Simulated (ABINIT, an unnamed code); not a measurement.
# CsBr (Pm-3m): G0W0 with ABINIT, start to end, part 2 of 2

Wanted: ground state, empty states, screening and self-energy for CsBr (Pm-3m).

ABINIT 10.8.3.22 (patched build); PBE and many-body steps on it, plane waves. Known limits of the many-body steps: not at the basis limit; no spin-orbit coupling; coarse k mesh.

So far. Step 2 (Ground state): The gap is direct, at Γ. Step 3 (Bands along the symmetry lines): The gap is 4.527 eV, as in the run before at this level.

The database entry behind the starting cell differs from later determinations by our own check (0.1 to 0.3 % short, probably kX units), so it need not match the best structure at ambient conditions.

## Step 4: Empty states on the mesh, 2×2×2 mesh, 147 bands

Level of this step: DFT, PBE, plane waves, norm-conserving pseudopotentials (ABINIT).

The sums over transitions need many empty states on a uniform mesh; this step solves for them.

The input, run.abi:

```
acell 3*1.0 Angstrom
rprim 
  4.286000000000 0.000000000000 0.000000000000
  0.000000000000 4.286000000000 0.000000000000
  0.000000000000 0.000000000000 4.286000000000
ntypat 2
znucl 55 35
natom 2
typat 1 2
xred 
  0.000000000000 0.000000000000 0.000000000000
  0.500000000000 0.500000000000 0.500000000000
pp_dirpath "pseudos"
pseudos "Cs.upf, Br.upf"
ecut 19
ngkpt 2 2 2
nshiftk 1
shiftk 0 0 0
kptopt 1
chksymbreak 0
iscf -2
irdden 1
istwfk *1
nband 147
nbdbuf 12
tolwfr 1e-09
nstep 60
prtvol 0
indata_prefix "in"
outdata_prefix "out"
tmpdata_prefix "tmp"
```

On the command line:

```bash
$ abinit run.abi > log
```

Numbers of over 12 decimals in the logs are rounded to 6 here.

The log of the run:

```text
.Version 10.8.3.22 of ABINIT. v10.8.2 released Aug 2026.

 Symmetries : space group Pm -3 m (#221); Bravais cP (primitive cubic)
[... echo of the input left out ...]
== DATASET  1 ==================================================================
-   mpi_nproc: 1, omp_nthreads: -1 (-1 if OMP is not activated)

--- !DatasetInfo
iteration_state: {dtset: 1, }
dimensions: {natom: 2, nkpt: 4, mband: 147, nsppol: 1, nspinor: 1, nspden: 1, mpw: 2176, }
cutoff_energies: {ecut:  19.0, pawecutdg:  -1.0, }
electrons: {nelect:   1.60000000E+01, charge:   0.00000000E+00, occopt:   1.00000000E+00, tsmear:   1.00000000E-02, }

 Real(R)+Recip(G) space primitive vectors, cartesian coordinates (Bohr,Bohr^-1):
 R(1)=  8.0993662  0.0000000  0.0000000  G(1)=  0.1234665  0.0000000  0.0000000
 R(2)=  0.0000000  8.0993662  0.0000000  G(2)=  0.0000000  0.1234665  0.0000000
 R(3)=  0.0000000  0.0000000  8.0993662  G(3)=  0.0000000  0.0000000  0.1234665
 Unit cell volume ucvol=  5.3131625E+02 bohr^3
 Angles (23,13,12)=  9.00000000E+01  9.00000000E+01  9.00000000E+01 degrees

 getcut: wavevector=  0.0000  0.0000  0.0000  ngfft=  32  32  32
         ecut(hartree)=     19.000   => boxcut(ratio)=   2.01352

--- Pseudopotential description ------------------------------------------------
- Cs Generated using ONCVPSP code by D. R. Hamann
- 55.00000   9.00000  171031                  znucl, zion, pspdat
12 -101130 3 -1 2414                          pspcod,pspxc,lmax,lloc,mmax
     nproj     2     2     2     2
  pspatm : epsatm=   22.81663564
         --- l  ekb(1:nproj) -->
             0    6.176104    0.756334
             1    6.263084    0.786397
             2    3.737592    0.906929
[...]
pspatm: atomic psp has been read  and splines computed

- Br Generated using ONCVPSP code by D. R. Hamann
- 35.00000   7.00000  171031                  znucl, zion, pspdat
12 -101130 2 -1 1098                          pspcod,pspxc,lmax,lloc,mmax
     nproj     2     2     2     0
  pspatm : epsatm=   11.64859065
         --- l  ekb(1:nproj) -->
[...]
pspatm: atomic psp has been read  and splines computed

--------------------------------------------------------------------------------

================================================================================
 prteigrs : about to open file out_EIG
 Non-SCF case, kpt    1 (  0.00000  0.00000  0.00000), residuals and eigenvalues=
  6.10E-10  6.95E-11  7.69E-11  2.67E-10  7.05E-10  9.09E-11  4.39E-10  8.49E-10
  4.28E-11  6.23E-11  6.05E-10  3.36E-11  7.27E-11  4.79E-10  1.06E-10  5.46E-10
  8.26E-11  1.57E-10  7.71E-10  5.03E-11  1.97E-10  6.71E-10  4.38E-11  1.51E-10
[...]
-6.7626E-01 -4.0436E-01 -1.8348E-01 -1.8348E-01 -1.8348E-01  5.0190E-02
  5.0190E-02  5.0190E-02  2.1655E-01  2.3134E-01  2.3134E-01  3.8629E-01
  3.8629E-01  3.8629E-01  4.9582E-01  4.9582E-01  5.4273E-01  5.4273E-01
[...]
2.7626E+00  2.7626E+00  2.7767E+00  2.7767E+00  2.7767E+00  2.7797E+00
  2.8481E+00  2.8481E+00  2.8481E+00  2.8544E+00  2.9030E+00  2.9030E+00
[...]
prteigrs : prtvol=0 or 1, do not print more k-points.

--- !ResultsGS
iteration_state: {dtset: 1, }
comment   : Summary of ground state results
lattice_vectors:
- [  8.0993662,   0.0000000,   0.0000000, ]
- [  0.0000000,   8.0993662,   0.0000000, ]
- [  0.0000000,   0.0000000,   8.0993662, ]
lattice_lengths: [   8.09937,    8.09937,    8.09937, ]
lattice_angles: [ 90.000,  90.000,  90.000, ] # degrees, (23, 13, 12)
lattice_volume:   5.3131625E+02
convergence: {deltae:  0.000E+00, res2:  0.000E+00, residm:  9.983E-10, diffor:  0.000E+00, }
etotal    :  -3.92390151E+01
entropy   :   0.00000000E+00
fermie    :   5.01902092E-02
cartesian_stress_tensor: null
pressure_GPa: null
xred      :
- [  0.0000E+00,   0.0000E+00,   0.0000E+00, Cs]
- [  5.0000E-01,   5.0000E-01,   5.0000E-01, Br]
cartesian_forces: null
force_length_stats: {min: null, max: null, mean: null, }

 Integrated electronic density in atomic spheres:
 ------------------------------------------------
 Atom  Sphere_radius  Integrated_density
[...]
================================================================================

 ----iterations are completed or convergence reached----

 Mean square residual over all n,k,spin=   35.776E-11; max=  99.828E-11
 reduced coordinates (array xred) for    2 atoms
[...]
0.500000000000      0.500000000000      0.500000000000

 cartesian coordinates (angstrom) at end:
    1      0.000000     0.000000     0.000000
    2      2.143000     2.143000     2.143000
 length scales=  1.889726125908  1.889726125908  1.889726125908 bohr
              =  1.000000000000  1.000000000000  1.000000000000 angstroms
 prteigrs : about to open file out_EIG
 Eigenvalues (hartree) for nkpt=   4  k points:
 kpt#   1, nband=147, wtk=  0.12500, kpt=  0.0000  0.0000  0.0000 (reduced coord)
[...]
2.62329    2.62522    2.62522    2.76256    2.76256    2.76256    2.77668    2.77668
   2.77668    2.77973    2.84814    2.84814    2.84814    2.85439    2.90296    2.90296
   2.90400    2.90687    2.90687
 prteigrs : prtvol=0 or 1, do not print more k-points.

== END DATASET(S) ==============================================================
================================================================================

 -outvars: echo values of variables after computation  --------
            nband         147
             nkpt           4
          spgroup         221
 [... the other variables as echoed above ...]

 Calculation completed.
```

Hardware: 1 MPI rank of Arm Neoverse N1, shared host.

Numbers from this step:

```yaml
gap: 4.527 eV
k_of_the_valence_top: 0, 0, 0
k_of_the_conduction_bottom: 0, 0, 0
least_direct_gap: 4.527 eV
k_points_computed: 4
lowest_point_of_the_top_converged_band_above_the_valence_top: 69.2854 eV
```

On this mesh the gap is 4.527 eV.

## Step 5: Screening, 2×2×2 mesh, 135 bands, screening to 176.9 eV

The RPA dielectric matrix is built and inverted for each q.

This step: RPA screening on PBE, plane waves, norm-conserving pseudopotentials.

Changes to run.abi since step 4:

```diff
@@ -20,10 +20,11 @@
 chksymbreak 0
-iscf -2
-irdden 1
 istwfk *1
-nband 147
-nbdbuf 12
-tolwfr 1e-09
-nstep 60
-prtvol 0
+occopt 1
+irdwfk 1
+optdriver 3
+nband 135
+ecuteps 6.5
+inclvkb 2
+awtr 1
+symchi 1
 indata_prefix "in"
```

On the command line:

```bash
$ abinit run.abi > log
```

The log of the run:

```text
.Version 10.8.3.22 of ABINIT. v10.8.2 released Aug 2026.

 Symmetries : space group Pm -3 m (#221); Bravais cP (primitive cubic)
[... echo of the input left out ...]
== DATASET  1 ==================================================================
-   mpi_nproc: 1, omp_nthreads: -1 (-1 if OMP is not activated)

--- !DatasetInfo
iteration_state: {dtset: 1, }
dimensions: {natom: 2, nkpt: 4, mband: 135, nsppol: 1, nspinor: 1, nspden: 1, mpw: 2176, }
cutoff_energies: {ecut:  19.0, pawecutdg:  -1.0, }
electrons: {nelect:   1.60000000E+01, charge:   0.00000000E+00, occopt:   1.00000000E+00, tsmear:   1.00000000E-02, }

 SCREENING: Calculation of the susceptibility and dielectric matrices

 Based on a program developped by R.W. Godby, V. Olevano, G. Onida, and L. Reining.
 Incorporated in ABINIT by V. Olevano, G.-M. Rignanese, and M. Torrent.
.Using double precision arithmetic ; gwpc =  8

[... cell and pseudopotentials left out ...]
--------------------------------------------------------------------------------

 ==== K-mesh for the wavefunctions ====
 Number of points in the irreducible wedge :     4
[... list of points left out ...]
 Together with 48 symmetry operations and time-reversal symmetry
 yields     8 points in the full Brillouin Zone.

 ==== Q-mesh for the screening function ====
 Number of points in the irreducible wedge :     4
[... list of points left out ...]
 Together with 48 symmetry operations and time-reversal symmetry
 yields     8 points in the full Brillouin Zone.

 setmesh: FFT mesh size selected  =    25x   25x   25
          total number of points  =        15625

 vcoul_init : cutoff-mode = AUXILIARY_FUNCTION
 q-points for optical limit:   1
     1)      0.000010    0.000020    0.000030

- screening: taking advantage of time-reversal symmetry
- Maximum band index for partially occupied states nbvw = 8
- Remaining bands to be divided among processors   nbcw = 127
- Number of bands treated by each node ~127

 Number of electrons calculated from density =   16.0000; Expected =   16.0000
 average of density, n =  0.030114
 r_s =    1.9940
 omega_plasma =   16.7394 [eV]

 calculating chi0 at frequencies [eV] :
  1    0.000000E+00    0.000000E+00
  2    0.000000E+00    1.673937E+01

--------------------------------------------------------------------------------
  q-point number  1        q = ( 0.000000, 0.000000, 0.000000) [r.l.u.]
--------------------------------------------------------------------------------
[... chi0 elements left out ...]
 For q-point:  0.000010 0.000020 0.000030
  dielectric constant =   3.3764
  dielectric constant without local fields =   3.9780

  Average fulfillment of the sum rule on Im[epsilon] for q-point    1 :     89.04  [%]
[... wings left out ...]
  q-point number  2        q = ( 0.500000, 0.000000, 0.000000) [r.l.u.]
--------------------------------------------------------------------------------
[... chi0 elements left out ...]
  Average fulfillment of the sum rule on Im[epsilon] for q-point    2 :     95.28  [%]

 [... 2 further q-points ...]
```

This step gave:

```
ε∞ with local fields, on this mesh, along the program's q direction : 3.376
the same without local fields                                       : 3.978
plasma frequency                                                    : 16.74 eV
plane waves in the screening matrix                                 : 437
```

Local fields lower ε∞ by 15 %. On a Γ-centred mesh this coarse the value itself is usually too large, while a short band sum pulls it down.

## Step 6: Self-energy, 2×2×2 mesh, 135 bands, screening to 176.9 eV

The self-energy is evaluated for the states that the input lists, and the levels follow from it, in one-shot runs by the linearised quasiparticle equation.

This step: G0W0 on PBE, plane waves, norm-conserving pseudopotentials.

Changes to run.abi since step 5:

```diff
@@ -23,8 +23,15 @@
 irdwfk 1
-optdriver 3
+optdriver 4
 nband 135
+gwcalctyp 0
+ecutsigx 19
+symsigma 1
+nkptgw 1
+kptgw 
+  0.0000000000 0.0000000000 0.0000000000
+bdgw 
+  6 11
 ecuteps 6.5
-inclvkb 2
-awtr 1
-symchi 1
+irdscr 1
+ppmodel 1
 indata_prefix "in"
```

On the command line:

```bash
$ abinit run.abi > log
```

The log of the run:

```text
.Version 10.8.3.22 of ABINIT. v10.8.2 released Aug 2026.

 Symmetries : space group Pm -3 m (#221); Bravais cP (primitive cubic)
[... echo of the input left out ...]
== DATASET  1 ==================================================================
-   mpi_nproc: 1, omp_nthreads: -1 (-1 if OMP is not activated)

--- !DatasetInfo
iteration_state: {dtset: 1, }
dimensions: {natom: 2, nkpt: 4, mband: 135, nsppol: 1, nspinor: 1, nspden: 1, mpw: 2176, }
cutoff_energies: {ecut:  19.0, pawecutdg:  -1.0, }
electrons: {nelect:   1.60000000E+01, charge:   0.00000000E+00, occopt:   1.00000000E+00, tsmear:   1.00000000E-02, }

 SIGMA: Calculation of the GW corrections

 Based on a program developped by R.W. Godby, V. Olevano, G. Onida, and L. Reining.
 Incorporated in ABINIT by V. Olevano, G.-M. Rignanese, and M. Torrent.
.Using double precision arithmetic ; gwpc =  8

[... cell and pseudopotentials left out ...]
--------------------------------------------------------------------------------

 ==== K-mesh for the wavefunctions ====
 Number of points in the irreducible wedge :     4
[... list of points left out ...]
 Together with 48 symmetry operations and time-reversal symmetry
 yields     8 points in the full Brillouin Zone.

 ==== Q-mesh for screening function ====
 Number of points in the irreducible wedge :     4
[... list of points left out ...]
 Together with 48 symmetry operations and time-reversal symmetry
 yields     8 points in the full Brillouin Zone.

 vcoul_init : cutoff-mode = AUXILIARY_FUNCTION
 q-points for optical limit:   1
     1)      0.000010    0.000020    0.000030
 setmesh: FFT mesh size selected  =    32x   32x   32
          total number of points  =        32768

 Number of electrons calculated from density =   16.0000; Expected =   16.0000
 average of density, n =  0.030114
 r_s =    1.9940
 omega_plasma =   16.7394 [eV]

 === KS Band Gaps ===
  >>>> For spin  1
   Minimum direct gap =   4.5267 [eV], located at k-point      :   0.0000  0.0000  0.0000
   Fundamental gap    =   4.5267 [eV], Top of valence bands at :   0.0000  0.0000  0.0000
                                       Bottom of conduction at :   0.0000  0.0000  0.0000
 SIGMA fundamental parameters:
 PLASMON POLE MODEL  1
 number of plane-waves for SigmaX                 2103
 number of plane-waves for SigmaC and W            437
 number of plane-waves for wavefunctions          2103
 number of bands                                   135
 number of independent spin polarizations            1
 number of spinorial components                      1
 number of k-points in IBZ                           4
 number of q-points in IBZ                           4
 number of symmetry operations                      48
 number of k-points in BZ                            8
 number of q-points in BZ                            8
 number of frequencies for dSigma/dE                 9
 frequency step for dSigma/dE [eV]                0.25
 number of omega for Sigma on real axis              0
 max omega for Sigma on real axis  [eV]           0.00
 zcut for avoiding poles [eV]                     0.10

 EPSILON^-1 parameters (SCR file):
 dimension of the eps^-1 matrix on file            437
 dimension of the eps^-1 matrix used               437
 number of plane-waves for wavefunctions          2103
 number of bands                                   135
 number of q-points in IBZ                           4
 number of frequencies                               2
 number of real frequencies                          1
 number of imag frequencies                          1

 matrix elements of self-energy operator (all in [eV])

 Perturbative Calculation

--- !SelfEnergy_ee
iteration_state: {dtset: 1, }
kpoint     : [   0.000,    0.000,    0.000, ]
spin       : 1
KS_gap     :    4.527
QP_gap     :    6.400
Delta_QP_KS:    1.873
data: !SigmaeeData |
     Band     E0 <VxcDFT>   SigX SigC(E0)      Z dSigC/dE  Sig(E)    E-E0       E
        6   1.366 -12.789 -16.375   2.031   0.809  -0.236 -14.047  -1.258   0.107
        7   1.366 -12.789 -16.375   2.031   0.809  -0.236 -14.047  -1.258   0.107
        8   1.366 -12.789 -16.375   2.031   0.809  -0.236 -14.047  -1.258   0.107
        9   5.892  -7.224  -3.143  -3.357   0.848  -0.179  -6.609   0.615   6.507
       10   6.295  -7.280  -3.266  -3.218   0.843  -0.186  -6.609   0.671   6.966
       11   6.295  -7.280  -3.266  -3.218   0.843  -0.186  -6.609   0.671   6.966

== END DATASET(S) ==============================================================
================================================================================

 -outvars: echo values of variables after computation  --------
           etotal      0.0000000000E+00
            nband         135
             nkpt           4
          spgroup         221
 [... the other variables as echoed above ...]

 Calculation completed.
```

Numbers from this step:

```
G0W0 gap on the points computed              : 6.400 eV
starting gap on the mesh                     : 4.527 eV
k of the valence top                         : 0, 0, 0
k of the conduction bottom                   : 0, 0, 0
Z at the valence top                         : 0.809
Z at the conduction bottom                   : 0.848
least direct G0W0 gap on the computed points : 6.400 eV
```

The gap on the mesh goes from 4.53 eV to 6.40 eV, a correction of +1.87 eV.

Limits: finite bands, cutoff and mesh; no spin-orbit coupling; coarse k mesh. v1 is the top filled band, c1 the lowest empty one. The levels before and after the correction (eV, zero at the valence-band top of each column):

|  | conduction bottom | valence top |
| --- | --- | --- |
| Kohn-Sham | 4.53 | 0.00 |
| G0W0 | 6.40 | 0.00 |

|  | level | energy (eV) |
| --- | --- | --- |
| Kohn-Sham | Γ v3-v1 | 0.000 |
| Kohn-Sham | Γ c1 | 4.527 |
| Kohn-Sham | Γ c2-c3 | 4.929 |
| G0W0 | Γ v3-v1 | 0.000 |
| G0W0 | Γ c1 | 6.400 |
| G0W0 | Γ c2-c3 | 6.859 |

## Step 8: What came out

```
PBE gap              : 4.53 eV, direct
G0W0 gap on the mesh : 6.40 eV
GW settings          : 2×2×2 mesh, 135 bands, screening to 176.9 eV, Godby-Needs plasmon pole
known limits         : not at the basis limit; no spin-orbit coupling; coarse k mesh
```

In words: G0W0 moves the gap on the mesh from 4.53 eV to 6.40 eV (+1.87 eV), with Z of 0.81 and 0.85 at the edges. Local fields lower the RPA ε∞ on this mesh from 3.98 to 3.38; a Γ-centred mesh this coarse tends to raise both, most where the direct gap is narrow, while a short band sum lowers them. Only 1 of the mesh's irreducible points was corrected, so a valley elsewhere could overtake. Bands and cutoff are finite, so the gap is not at the basis limit. The miss can reach some tenths of an eV and take either sign; the mesh is an error of its own. In the G0W0 run levels were corrected at 1 k point alone, so a gap called «on the mesh» is the least over those, and an edge elsewhere would be missed. The 2×2×2 mesh is coarse for this cell, which bears on the long-range parts of exchange and screening. The many-body steps are scalar-relativistic: spin-orbit coupling is not in them.

[Paths, hosts, dates, memory and timing lines, banners, echoed tables and standing remarks are left out of the program output.]

[Logs are printed without paths, hosts, clocks, repeated set-up lines and the standing remarks that a program may print on its own settings, such as how far it seeks lower states.]

[Runs of the session that timed out or met a known fault of the program may be left out.]

[Hosts, paths, dates, database ids (printed as entryN), source tags and the programs' standing remarks are cut or masked in the printed files.]

[G0W0 gaps are taken among the corrected bands and points alone; a level outside them can change the order at an edge.]

[Where the unnamed code stands beside ABINIT at settings called matched, ABINIT's density can come from a denser mesh and the files from another edition; pairs whose starting gaps differed by over 0.03 eV were left out, so agreement reads better than it is.]
